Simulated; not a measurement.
```json
{"subject": "MgO (Periclase, Fm-3m): the cell at rest", "lattice_ang": [[-0.0, 2.1071, 2.1071], [2.1071, -0.0, 2.1071], [2.1071, 2.1071, -0.0]], "atoms": [["Mg", 0.0, 1.0, 1.0], ["O", 0.5, 0.5, 0.5]], "method": "DFT PBEsol, scalar-relativistic, plane waves, PAW", "program": "unnamed code", "settings_of_one_run": "cutoff 420 eV, 12×12×12 k-mesh, fixed occupations", "cost": "3 runs, 3.3 s in all on 4 threads of Arm Neoverse V1, shared host (the runs of this entry)", "notes": "The database entry behind the starting cell differs from later determinations by our own check (about 0.1 % long).", "results": {"space_group_after_relaxation_within_0p01_a": "Fm-3m", "lattice_constant_a": "4.214 Å", "lattice_constant_b": "4.214 Å", "lattice_constant_c": "4.214 Å", "volume_per_atom": "9.36 Å³", "gap_on_the_k_mesh": "4.62 eV"}}
```

[Logs are printed without paths, hosts, clocks, repeated set-up lines and the standing remarks that a program may print on its own settings, such as how far it seeks lower states.]

[Hosts, paths, dates, database ids (printed as entryN), source tags and the programs' standing remarks are cut or masked in the printed files.]
